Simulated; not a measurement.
## Charge state −1 of P_Ga in GaP (F-43m)

One charge state (−1) of a antisite in GaP (F-43m), run in a cell of 54 host atoms with 1 Ga taken out and 1 P put in.

Program: an electronic-structure code. Level of theory: plane-wave PAW DFT, r2SCAN and HSE06; relaxation and single points of a defect supercell at fixed charge in a uniform background. Results are calculated unless marked as measured.

Most raw output is cut from this account.

## (1) The structure

The cell holds 54 atoms: 26 Ga and 28 P. Cell: a = 11.565 Å, b = 11.565 Å, c = 11.565 Å, α = 60.0°, β = 60.0°, γ = 60.0°. It derives from GaP (space group F-43m). Nearest the centre at fractional (0.667, 0.333, 0.667): P47 at 0.00 Å, P24 at 2.36 Å, P40 at 2.36 Å, P28 at 2.36 Å, P22 at 2.36 Å, Ga41 at 3.85 Å, Ga11 at 3.85 Å, Ga5 at 3.85 Å. The cell carries charge −1.

Structure file:

```xyz
54
Lattice="0.0000 8.1774 8.1774 8.1774 0.0000 8.1774 8.1774 8.1774 0.0000" Properties=species:S:1:pos:R:3 pbc="T T T"
Ga    0.0000    0.0000    0.0000
P     4.0887    4.0887    4.0887
Ga    2.7258    2.7258    0.0000
P     6.8145    6.8145    4.0887
Ga    5.4517    5.4517    0.0000
P     9.5404    9.5404    4.0887
Ga    2.7258    0.0000    2.7258
P     6.8145    4.0887    6.8145
Ga    5.4516    2.7258    2.7258
P     9.5403    6.8145    6.8145
Ga    8.1774    5.4517    2.7258
P    12.2662    9.5404    6.8145
Ga    5.4517    0.0000    5.4517
P     9.5404    4.0887    9.5404
Ga    8.1774    2.7258    5.4517
P    12.2662    6.8145    9.5404
Ga   10.9033    5.4517    5.4517
P    14.9920    9.5404    9.5404
Ga    0.0000    2.7258    2.7258
P     4.0887    6.8145    6.8145
Ga    2.7258    5.4516    2.7258
P     6.8145    9.5403    6.8145
Ga    5.4517    8.1774    2.7258
P     9.5404   12.2662    6.8145
Ga    2.7258    2.7258    5.4516
P     6.8145    6.8145    9.5403
Ga    5.4516    5.4516    5.4516
P     9.5403    9.5403    9.5403
Ga    8.1774    8.1774    5.4516
P    12.2662   12.2662    9.5403
Ga    5.4517    2.7258    8.1774
P     9.5404    6.8145   12.2662
Ga    8.1774    5.4516    8.1774
P    12.2662    9.5403   12.2662
Ga   10.9033    8.1774    8.1774
P    14.9920   12.2662   12.2662
Ga    0.0000    5.4517    5.4517
P     4.0887    9.5404    9.5404
Ga    2.7258    8.1774    5.4517
P     6.8145   12.2662    9.5404
Ga    5.4517   10.9033    5.4517
P     9.5404   14.9920    9.5404
Ga    2.7258    5.4517    8.1774
P     6.8145    9.5404   12.2662
Ga    5.4516    8.1774    8.1774
P     9.5403   12.2662   12.2662
P     8.1774   10.9033    8.1774
P    12.2662   14.9920   12.2662
Ga    5.4517    5.4517   10.9033
P     9.5404    9.5404   14.9920
Ga    8.1774    8.1774   10.9033
P    12.2662   12.2662   14.9920
Ga   10.9033   10.9033   10.9033
P    14.9920   14.9920   14.9920
```

Screening for the image-charge correction: ε∞ = 10.68, ε0 = 12.72, computed on the host (DFPT, PBEsol).

The cell's shortest repeat is 11.6 Å.

The total moment is held at 1 μB.

## (2) Relaxing the atoms, r2SCAN

Each atom starts 0.05 Å or so off its site in a random direction: a symmetric start keeps its symmetry, and would miss off-centre moves and Jahn–Teller distortions. Forces are taken on a 2×2×2 shifted mesh. The cell holds 1 electron more than the neutral one, with a uniform background that keeps it neutral on the whole. The electron count is odd, so at least one spin is unpaired; this run locks the moment at 1 μB.

qm1_M1.relax/input.yaml

```yaml
crystal:
  lattice:
    - [0.0, 2.7258125, 2.7258125]
    - [2.7258125, 0.0, 2.7258125]
    - [2.7258125, 2.7258125, 0.0]
  atoms:
    - { symbol: Ga, position: [0.0, 0.0, 0.0] }
    - { symbol: P, position: [0.75, 0.75, 0.75] }
  supercell: [3, 3, 3]
  defects: [{ substitution: { at: 46, symbol: P } }]
total_charge: -1
basis:
  ecutwfc: 500
  xc_grid: 2
hamiltonian:
  xc: r2scan
  pseudopotentials: { kind: paw, paw: { folder: soft_1 } }
kpoints:
  mp_grid: { grid: [2, 2, 2], shift: [0.5, 0.5, 0.5] }
magnetization:
  spin_polarized: true
  initial_magnetization: 1
  spin_locking: { lock_magnetization: hard }
scf:
  occupations: { method: fixed }
  max_iter: 80
output:
  forces: true
  charged_corrections:
    epsilon: 10.68
    static_epsilon: 12.72
    defect_position: [0.666667, 0.333333, 0.666667]
relax:
  f_tol: 0.02
  max_steps: 60
  random_displacement: { amplitude: 0.05, seed: 1226 }
checkpoint:
  write: "../qm1_M1.relax.run"
  compress: false
  write_wavefunctions: true
  write_every: 100000
```

Run with:

```bash
dft run input.yaml --threads 32 --pin off --max-ram 84787MiB --backend cuda --events-out ev --progress --plain --runs-dir out --max-vram 78GiB
```

The job ended after 24 s (1 × NVIDIA GB200 with 32 threads of Arm Neoverse V2, shared host; peak memory 4.9 GiB; 2.1 min of CPU time).

Relaxation path:

```csv
step,energy less that of the first step (eV),largest force component (eV/Å)
1,0.0000,0.9644
2,-0.7183,0.5014
3,-0.8823,0.3305
4,-0.9150,0.3349
5,-0.9347,0.0672
6,-0.9352,0.0698
7,-0.9364,0.0348
8,-0.9367,0.0181
```

The atoms that moved most (Å, from the sites as typed, ahead of the random displacement, the mean shift of all atoms taken out):

```csv
atom,dx,dy,dz,length
P47,-0.228,0.259,-0.226,0.412
P40,-0.065,0.057,0.064,0.107
P24,0.063,0.056,-0.065,0.106
P22,-0.051,-0.056,-0.053,0.092
Ga53,-0.032,-0.056,-0.032,0.072
Ga51,0.054,0.028,-0.029,0.067
Ga35,-0.029,0.028,0.054,0.067
P28,-0.041,0.033,-0.041,0.067
```

The largest force component ends at 0.0181 eV/Å, within the tolerance of 0.02 eV/Å. The energy fell by 0.94 eV, counted from the randomly displaced start.

Neighbours of P47 at the end:

```csv
atom,distance (Å)
P40,2.349
P24,2.350
P22,2.375
P28,2.706
Ga5,3.534
Ga37,3.535
Ga41,3.554
Ga43,3.863
Ga11,3.863
Ga9,3.888
Ga25,3.888
Ga45,3.901
Ga29,3.902
```

## (3) Levels and charges at this geometry

This run also reports how far each state near the gap is spread, and the spin density at the nuclei.

qm1_M1.semi/input.yaml

```yaml
crystal:
  checkpoint: "../qm1_M1.relax.run"
  host: checkpoint
total_charge: -1
basis:
  ecutwfc: 500
  xc_grid: 2
hamiltonian:
  xc: r2scan
  pseudopotentials: { kind: paw, paw: { folder: soft_1 } }
kpoints:
  mp_grid: { grid: [2, 2, 2], shift: [0.5, 0.5, 0.5] }
magnetization:
  spin_polarized: true
  initial_magnetization: 1
  spin_locking: { lock_magnetization: hard }
scf:
  occupations: { method: fixed }
  max_iter: 80
output:
  forces: true
  charged_corrections:
    epsilon: 10.68
    static_epsilon: 12.72
    defect_position: [0.666667, 0.333333, 0.666667]
  eigenvalues: true
  eigenstates: { localisation: true }
  efg: {}
checkpoint:
  read: "../qm1_M1.relax.run"
  write: "../qm1_M1.semi.run"
  compress: false
  write_wavefunctions: false
  write_every: 100000
```

The job ended after 6.8 s (1 × NVIDIA GB200 with 32 threads; peak memory 3.2 GiB; 1.8 min of CPU time).

States next to the filling edge at the first k-point, on the run's own zero (eigenstates.tsv). The participation number counts the atoms that a state is spread over, of 54; bands count from 0.

```csv
spin,band,energy (eV),occupation,participation,largest share on,share
down,233,5.923,1.00,45.8,P28,0.04
down,234,6.095,1.00,41.9,P12,0.04
down,235,6.138,1.00,44.5,P28,0.04
down,236,6.661,1.00,41.5,P30,0.03
down,237,6.721,1.00,42.3,P28,0.04
down,238,7.890,1.00,11.5,P47,0.16
down,239,8.512,0.00,12.0,P47,0.24
down,240,8.910,0.00,48.8,P47,0.04
down,241,8.935,0.00,52.9,P47,0.03
down,242,8.944,0.00,40.6,P47,0.07
down,243,9.081,0.00,50.5,P8,0.03
up,234,6.083,1.00,42.2,P44,0.04
up,235,6.109,1.00,45.4,P42,0.03
up,236,6.649,1.00,41.3,P8,0.03
up,237,6.696,1.00,43.1,P28,0.03
up,238,7.694,1.00,10.9,P47,0.19
up,239,7.868,1.00,9.1,P47,0.27
up,240,8.878,0.00,33.8,P47,0.09
up,241,8.921,0.00,52.5,P47,0.03
up,242,8.925,0.00,49.2,Ga21,0.04
up,243,9.051,0.00,50.4,Ga33,0.03
up,244,9.227,0.00,45.3,P22,0.04
```

Under r2SCAN at the first k-point of a 2×2×2 shifted mesh, the highest filled state is spin down, spread over 12 of 54 atoms, and the lowest empty one, 0.62 eV above it, is spin down, spread over 12 of 54 atoms.

The largest moments in the atoms' spheres: P47 0.21, P28 0.10, P22 0.03, P40 0.02, P24 0.02, P34 0.01 μB.

Contact couplings A = (2/3) μ0 ge μB gN μN ρs / (2S h), for each element's most abundant magnetic isotope:

```csv
atom,isotope,distance from the centre (Å),contact spin density (e/Å³),A (MHz)
P28,31P,2.30,2.82,756.4
P47,31P,0.41,1.37,368.5
P22,31P,2.45,0.794,213.2
P40,31P,2.47,0.385,103.3
P24,31P,2.47,0.383,102.9
Ga5,69Ga,3.87,0.443,70.6
Ga37,69Ga,3.87,0.442,70.5
Ga41,69Ga,3.86,0.412,65.6
P16,31P,5.93,0.151,40.6
P32,31P,5.93,0.151,40.5
```

## (4) Single point, HSE06

Exact exchange opens the gap and lessens the self-interaction that spreads bound carriers; this run is a single point, since a relaxation would cost many times more. This run also reports how far each state near the gap is spread, and the spin density at the nuclei.

qm1_M1.hybm/input.yaml, as its differences from qm1_M1.semi/input.yaml of step 3:

```diff
@@ -5,6 +5,6 @@
 basis:
-  ecutwfc: 500
+  ecutwfc: 420
   xc_grid: 2
 hamiltonian:
-  xc: r2scan
+  xc: hse06
   pseudopotentials: { kind: paw, paw: { folder: soft_1 } }
@@ -29,4 +29,3 @@
 checkpoint:
-  read: "../qm1_M1.relax.run"
-  write: "../qm1_M1.semi.run"
+  write: "../qm1_M1.hybm.run"
   compress: false
```

Wall time 55 s (1 × NVIDIA GB200 with 32 threads); peak memory 5.1 GiB.

Under HSE06 at a 2×2×2 shifted mesh the largest force component on this structure is 0.05 eV/Å.

Under HSE06 at the first k-point of a 2×2×2 shifted mesh, the highest filled state is spin down, spread over 11 of 54 atoms, and the lowest empty one, 0.92 eV above it, is spin down, spread over 12 of 54 atoms.

The largest moments in the atoms' spheres: P47 0.22, P28 0.10, P22 0.03, P40 0.02, P24 0.02, P16 0.01 μB.

Contact couplings A = (2/3) μ0 ge μB gN μN ρs / (2S h), for each element's most abundant magnetic isotope:

```csv
atom,isotope,distance from the centre (Å),contact spin density (e/Å³),A (MHz)
P28,31P,2.30,2.87,771.1
P47,31P,0.41,0.633,169.9
P22,31P,2.45,0.624,167.6
P40,31P,2.47,0.340,91.2
P24,31P,2.47,0.339,90.9
```

From the caveats of place-levels on the HSE06 run of this state at a 2×2×2 shifted mesh, each cut to its opening words:

- charge −1 (1 μB): how wide its charge is, is not read beside other atoms or cores, and a band state would take no correction
- charge −1 (1 μB): its alignment with the host at atomic sites is doubtful: the mean over the far sites moves by +0.0764 eV from their farther parts to their nearer, more than [...]
- charge −1 (1 μB): it set out from the moments of a save, which an earlier run chose
- charge −1 (1 μB): flagged: stability check not made

## (5) What came out

```json
{
 "charge": "−1",
 "total moment": "1.00 μB, locked in the input",
 "energy gained in the first finished relaxation of this state as set up": "0.94 eV, from the randomly displaced start",
 "largest displacement from the ideal sites (r2SCAN)": "0.41 Å",
 "neighbours of P47 (r2SCAN)": "P 2.35, P 2.35, P 2.37, P 2.71, Ga 3.53, Ga 3.54, Ga 3.55 Å",
 "move of P47 off its site": "0.41 Å",
 "highest filled state at the first k-point (r2SCAN, 2×2×2 shifted mesh)": "spin down, spread over 12 of 54 atoms",
 "lowest empty state at the first k-point (r2SCAN, 2×2×2 shifted mesh)": "0.62 eV above it, spin down, spread over 12 of 54 atoms",
 "largest moment in an atom's sphere (r2SCAN, 2×2×2 shifted mesh)": "0.21 μB on P47, 0.4 Å from the centre",
 "largest contact hyperfine coupling (r2SCAN, 2×2×2 shifted mesh)": "756 MHz (31P, P28)",
 "highest filled state at the first k-point (HSE06, 2×2×2 shifted mesh)": "spin down, spread over 11 of 54 atoms",
 "lowest empty state at the first k-point (HSE06, 2×2×2 shifted mesh)": "0.92 eV above it, spin down, spread over 12 of 54 atoms",
 "largest moment in an atom's sphere (HSE06, 2×2×2 shifted mesh)": "0.22 μB on P47, 0.4 Å from the centre",
 "largest contact hyperfine coupling (HSE06, 2×2×2 shifted mesh)": "771 MHz (31P, P28)"
}
```

In words: At charge −1 the cell relaxes by 0.94 eV from its start (a figure that depends in part on that start) in its first finished relaxation; after the last one (r2SCAN) atoms stand up to 0.41 Å from the ideal sites; at the first k-point (r2SCAN, 2×2×2 shifted mesh) the highest filled state is spread over 12 of 54 atoms and the lowest empty one lies 0.62 eV above it. place-levels (HSE06) holds charge −1 at 1 μB, and puts (0/−1) at 2.15 eV (no change of the lowest state) and (−1/−2) at 2.15 eV (no change of the lowest state) above the valence top, with a gap of 2.29 eV. The energy fell by 0.937 eV from the randomly displaced start; against the sites as typed, P47 ends farthest off, by 0.41 Å, once the mean shift is taken out. What this leaves open (r2SCAN results): r2SCAN makes the gap too small and tends to spread out bound carriers.

[Logs are printed without paths, hosts, clocks, repeated set-up lines and the standing remarks that a program may print on its own settings, such as how far it seeks lower states.]

[Hosts, paths, dates, database ids (printed as entryN), source tags and the programs' standing remarks are cut or masked in the printed files.]

[A defect's name tells the site on which it was built; relaxed atoms can leave that site.]

[For some hosts the program warned that the k-mesh of the response run may be too coarse for force constants and the static dielectric constant; such warnings are not shown here.]
